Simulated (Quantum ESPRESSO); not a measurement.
# Magnetic state of In2Ni3S2 from several starts

Does In2Ni3S2 prefer parallel or opposed moments?

Main program and level: Quantum ESPRESSO 7.5; PBE; plane waves with GBRV 1.5 PBE potentials, no spin-orbit coupling.

### Step 1. Starting point

The structure is trigonal, space group R-3m (No. 166). Conventional cell: a = 5.378 Å, b = 5.378 Å, c = 13.482 Å, α = 90.00°, β = 90.00°, γ = 120.00°. In has 6 Ni at 2.69 Å and 2 S at 3.01 Å nearest. In has 6 Ni at 2.73 Å and 6 S at 3.20 Å nearest. Ni has 2 S at 2.15 Å nearest. Nearest to S lie 3 Ni at 2.15 Å and 4 In at 3.01 to 3.20 Å. Farther neighbours and most contacts between anions are not listed.

The cell comes from Materials Project 2023-11-01, a database of computed structures, and need not be the stable phase.

### Step 2. Start 1: ferro +++

The signs are those of the starting moments on the seeded atoms, the atoms that are given a moment.

Contents of pw.in:

```
&CONTROL
  calculation = 'scf'
  prefix = 'pwscf'
  outdir = './tmp'
  pseudo_dir = './pseudo'
  disk_io = 'nowf'
/
&SYSTEM
  ibrav = 0
  celldm(1) = 8
  nat = 7
  ntyp = 3
  ecutwfc = 40
  ecutrho = 280
  nbnd = 60
  occupations = 'smearing'
  smearing = 'fd'
  degauss = 0.00367493
  nspin = 2
  starting_magnetization(1) = 0
  starting_magnetization(2) = 0.0556
  starting_magnetization(3) = 0
/
&ELECTRONS
  conv_thr = 1.4d-08
  electron_maxstep = 150
  mixing_beta = 0.3
/
ATOMIC_SPECIES
In    114.8180 in_pbe_v1.4.uspp.F.UPF
Ni     58.6934 ni_pbe_v1.4.uspp.F.UPF
S      32.0600 s_pbe_v1.4.uspp.F.UPF
CELL_PARAMETERS alat
   0.6351469175401    0.3667022438124    1.0615618032122
  -0.6351469175401    0.3667022438124    1.0615618032122
   0.0000000000000   -0.7334044876484    1.0615618032122
ATOMIC_POSITIONS crystal
In      0.5000000000    0.5000000000    0.5000000000
In      0.0000000000    0.0000000000    0.0000000000
Ni      0.5000000000    0.0000000000    0.0000000000
Ni      0.0000000000    0.5000000000    0.0000000000
Ni      0.0000000000    0.0000000000    0.5000000000
S       0.7230808100    0.7230808100    0.7230808100
S       0.2769191900    0.2769191900    0.2769191900
K_POINTS automatic
8 8 8 0 0 0
```

The run is started by

```
OMP_NUM_THREADS=1 mpirun -n 4 pw.x -nk 4 -in pw.in > pw.out
```

What it wrote:

```text
Program PWSCF v.7.5 starts

     Message from routine setup:
     using ibrav=0 with symmetry is DISCOURAGED, use correct ibrav instead

     K-points division:     npool     =       4
     Subspace diagonalization in iterative solution of the eigenvalue problem:

     G-vector sticks info
     --------------------
     sticks:   dense  smooth     PW     G-vecs:    dense   smooth      PW
     Sum        2041    1161    357                60111    26009    4351

     Using Slab Decomposition

     bravais-lattice index     =            0
     lattice parameter (alat)  =       8.0000  a.u.
     unit-cell volume          =     759.5463 (a.u.)^3
     number of atoms/cell      =            7
     number of atomic types    =            3
     number of electrons       =        92.00
     number of Kohn-Sham states=           60
     kinetic-energy cutoff     =      40.0000  Ry
     charge density cutoff     =     280.0000  Ry
     scf convergence threshold =      1.4E-08
     mixing beta               =       0.3000
     number of iterations used =            8  plain     mixing
     Exchange-correlation=  SLA  PW   PBX  PBC
                           (   1   4   3   4   0   0   0)

     celldm(1)=   8.000000  celldm(2)=   0.000000  celldm(3)=   0.000000
     celldm(4)=   0.000000  celldm(5)=   0.000000  celldm(6)=   0.000000

     crystal axes: (cart. coord. in units of alat)
               a(1) = (   0.635147   0.366702   1.061562 )
               a(2) = (  -0.635147   0.366702   1.061562 )
               a(3) = (   0.000000  -0.733404   1.061562 )

     reciprocal axes: (cart. coord. in units 2 pi/alat)
               b(1) = (  0.787219  0.454501  0.314003 )
               b(2) = ( -0.787219  0.454501  0.314003 )
               b(3) = (  0.000000 -0.909003  0.314003 )

     PseudoPot. # 1 for In read from file:
     in_pbe_v1.4.uspp.F.UPF
     Pseudo is Ultrasoft + core correction, Zval = 13.0
     Generated by new atomic code, or converted to UPF format
     Using radial grid of  889 points,  6 beta functions with:
                l(1) =   0
                l(2) =   0
                l(3) =   1
                l(4) =   1
                l(5) =   2
                l(6) =   2
     Q(r) pseudized with  6 coefficients,  rinner =    1.400   1.400   1.400
                                                       1.400   1.400

     PseudoPot. # 2 for Ni read from file:
     ni_pbe_v1.4.uspp.F.UPF
     Pseudo is Ultrasoft + core correction, Zval = 18.0
     Generated by new atomic code, or converted to UPF format
     Using radial grid of  865 points,  6 beta functions with:
                l(1) =   0
                l(2) =   0
                l(3) =   1
                l(4) =   1
                l(5) =   2
                l(6) =   2
     Q(r) pseudized with 10 coefficients,  rinner =    0.980   0.980   0.980
                                                       0.980   0.980

     PseudoPot. # 3 for S  read from file:
     s_pbe_v1.4.uspp.F.UPF
     Pseudo is Ultrasoft + core correction, Zval =  6.0
     Generated by new atomic code, or converted to UPF format
     Using radial grid of  907 points,  6 beta functions with:
                l(1) =   0
                l(2) =   0
                l(3) =   1
                l(4) =   1
                l(5) =   2
                l(6) =   2
     Q(r) pseudized with  8 coefficients,  rinner =    1.300   1.300   1.300
                                                       1.300   1.300

     atomic species   valence    mass     pseudopotential
     In               13.00   114.81800     In( 1.00)
     Ni               18.00    58.69340     Ni( 1.00)
     S                 6.00    32.06000     S ( 1.00)

     Starting magnetic structure
     atomic species   magnetization
     In              0.000
     Ni              0.056
     S               0.000

     12 Sym. Ops., with inversion, found

   Cartesian axes

     site n.     atom                  positions (alat units)
         1        In     tau(   1) = (   0.0000000  -0.0000000   1.5923427  )
         2        In     tau(   2) = (   0.0000000   0.0000000   0.0000000  )
         3        Ni     tau(   3) = (   0.3175735   0.1833511   0.5307809  )
         4        Ni     tau(   4) = (  -0.3175735   0.1833511   0.5307809  )
         5        Ni     tau(   5) = (   0.0000000  -0.3667022   0.5307809  )
         6        S      tau(   6) = (  -0.0000000  -0.0000000   2.3027849  )
         7        S      tau(   7) = (   0.0000000  -0.0000000   0.8819005  )

     number of k points=    65  Fermi-Dirac smearing, width (Ry)=  0.0037
                       cart. coord. in units 2pi/alat
        k(    1) = (   0.0000000   0.0000000   0.0000000), wk =   0.0019531
        k(    2) = (   0.0000000  -0.1136253   0.0392503), wk =   0.0117188
        k(    3) = (   0.0000000  -0.2272507   0.0785007), wk =   0.0117188
        k(    4) = (   0.0000000  -0.3408760   0.1177510), wk =   0.0117188
        k(    5) = (   0.0000000   0.4545014  -0.1570014), wk =   0.0058594
        [... 60 further k-points ...]

     Dense  grid:    60111 G-vectors     FFT dimensions: (  60,  60,  60)

     Smooth grid:    26009 G-vectors     FFT dimensions: (  45,  45,  45)

     Check: negative core charge=   -0.000006
     Generating pointlists ...
     new r_m :   0.2620 (alat units)  2.0960 (a.u.) for type    1
     new r_m :   0.2094 (alat units)  1.6754 (a.u.) for type    2
     new r_m :   0.2094 (alat units)  1.6754 (a.u.) for type    3

     Initial potential from superposition of free atoms

     starting charge      82.9999, renormalised to      92.0000
     Starting wfcs are   65 randomized atomic wfcs

     Self-consistent Calculation

     iteration #  1     ecut=    40.00 Ry     beta= 0.30
     Davidson diagonalization with overlap
     ethr =  1.00E-02,  avg # of iterations =  7.3

     total energy              =   -1289.98439148 Ry
     estimated scf accuracy    <     181.34424191 Ry

     total magnetization       =     0.31 Bohr mag/cell
     absolute magnetization    =     0.34 Bohr mag/cell

     iteration #  2     ecut=    40.00 Ry     beta= 0.30
     Davidson diagonalization with overlap
     ethr =  1.00E-02,  avg # of iterations =  4.1

     total energy              =   -1342.99100224 Ry
     estimated scf accuracy    <      72.56183858 Ry

     total magnetization       =     0.11 Bohr mag/cell
     absolute magnetization    =     0.15 Bohr mag/cell

     iteration #  3     ecut=    40.00 Ry     beta= 0.30
     Davidson diagonalization with overlap
     ethr =  1.00E-02,  avg # of iterations =  2.1

     total energy              =   -1342.33453641 Ry
     estimated scf accuracy    <      12.60566188 Ry

     total magnetization       =     0.05 Bohr mag/cell
     absolute magnetization    =     0.23 Bohr mag/cell

     [... further iterations left out ...]

     iteration # 14     ecut=    40.00 Ry     beta= 0.30
     Davidson diagonalization with overlap
     ethr =  2.78E-08,  avg # of iterations =  2.0

     total energy              =   -1345.18848710 Ry
     estimated scf accuracy    <       0.00000415 Ry

     total magnetization       =     0.01 Bohr mag/cell
     absolute magnetization    =     0.02 Bohr mag/cell

     iteration # 15     ecut=    40.00 Ry     beta= 0.30
     Davidson diagonalization with overlap
     ethr =  4.51E-09,  avg # of iterations =  2.0

     total energy              =   -1345.18849053 Ry
     estimated scf accuracy    <       0.00000324 Ry

     total magnetization       =     0.00 Bohr mag/cell
     absolute magnetization    =     0.00 Bohr mag/cell

     iteration # 16     ecut=    40.00 Ry     beta= 0.30
     Davidson diagonalization with overlap
     ethr =  3.52E-09,  avg # of iterations =  1.1

     total energy              =   -1345.18849111 Ry
     estimated scf accuracy    <       0.00000008 Ry

     total magnetization       =     0.00 Bohr mag/cell
     absolute magnetization    =     0.00 Bohr mag/cell

     iteration # 17     ecut=    40.00 Ry     beta= 0.30
     Davidson diagonalization with overlap
     ethr =  9.17E-11,  avg # of iterations =  4.1

     Magnetic moment per site  (integrated on atomic sphere of radius R)
     atom   1 (R=0.262)  charge= 10.6979  magn=  0.0000
     atom   2 (R=0.262)  charge= 10.6646  magn= -0.0000
     atom   3 (R=0.209)  charge= 15.9888  magn=  0.0001
     atom   4 (R=0.209)  charge= 15.9888  magn=  0.0001
     atom   5 (R=0.209)  charge= 15.9888  magn=  0.0001
     atom   6 (R=0.209)  charge=  3.3854  magn=  0.0001
     atom   7 (R=0.209)  charge=  3.3854  magn=  0.0001

     End of self-consistent calculation

     Number of k-points >= 100: set verbosity='high' to print the bands.

     the Fermi energy is    12.7280 ev

!    total energy              =   -1345.18849147 Ry
     estimated scf accuracy    <       0.00000001 Ry
     smearing contrib. (-TS)   =      -0.00196313 Ry
     internal energy E=F+TS    =   -1345.18652834 Ry

     The total energy is F=E-TS. E is the sum of the following terms:
     one-electron contribution =    -953.37556098 Ry
     hartree contribution      =     533.92481714 Ry
     xc contribution           =    -199.58319465 Ry
     ewald contribution        =    -726.15258985 Ry

     total magnetization       =     0.00 Bohr mag/cell
     absolute magnetization    =     0.00 Bohr mag/cell

     convergence has been achieved in  17 iterations

=------------------------------------------------------------------------------=
   JOB DONE.
=------------------------------------------------------------------------------=
```

Run time: 5 min. Hardware: 4 MPI ranks of Arm Neoverse V1, shared host; peak memory 0.93 GiB; 20 min of CPU time.

Spin moment in the atom's sphere by atom:

```csv
atom,spin moment in the atom's sphere (μB)
In1,0.0000
In2,0.0000
Ni3,0.0001
Ni4,0.0001
Ni5,0.0001
S6,0.0001
S7,0.0001
```

This step gave:

```
smearing term TS       : 0.02671 eV
magnetization          : 0 μB
absolute magnetization : 0 μB
final state            : non-magnetic
```

Valence density in the ac plane of the conventional cell at fractional y = 0.000, with atoms of In and Ni and S within 0.2 Å of it. It is the smooth field of the valence electrons, not physical close to the nuclei.

Ten steps, logarithmic in the rise over the least value, from '0' (0 e/Å³) to '9' (29 e/Å³), each cell a mean:
```
652000000000146
221000000000012
001110000011100
011221100122210
111221000112211
232110000001123
222100000000232
321000000000123
110000000000001
000000010000000
431001343100024
763113799511247
652112698411146
220000122100012
000000000000000
211000000000012
232100000000122
222100000000232
222110000011122
111221100122211
011221000112110
110000000000011
431000000000124
763100000000147
```
Columns run along a (5.4 Å), rows up along c (13.5 Å), edges of the conventional cell, whose origin can differ from the input's. Atoms in or near the plane, at fractional coordinates: In at (0.00, 0.50), In at (0.00, 0.00), Ni at (0.50, 0.50), S at (0.00, 0.72), S at (0.00, 0.28).

(Continued in part 2 of 2.)

[Logs and program files are shortened in this print: banners, set-up blocks, solver, clock and traceback lines can be left out without a mark of their own.]

[Logs are printed without paths, hosts, clocks, repeated set-up lines and the standing remarks that a program may print on its own settings, such as how far it seeks lower states.]

[Hosts, paths, dates, database ids (printed as entryN), source tags and the programs' standing remarks are cut or masked in the printed files.]

[Where a cell is said to come from a database of computed structures, the database is the Materials Project.]
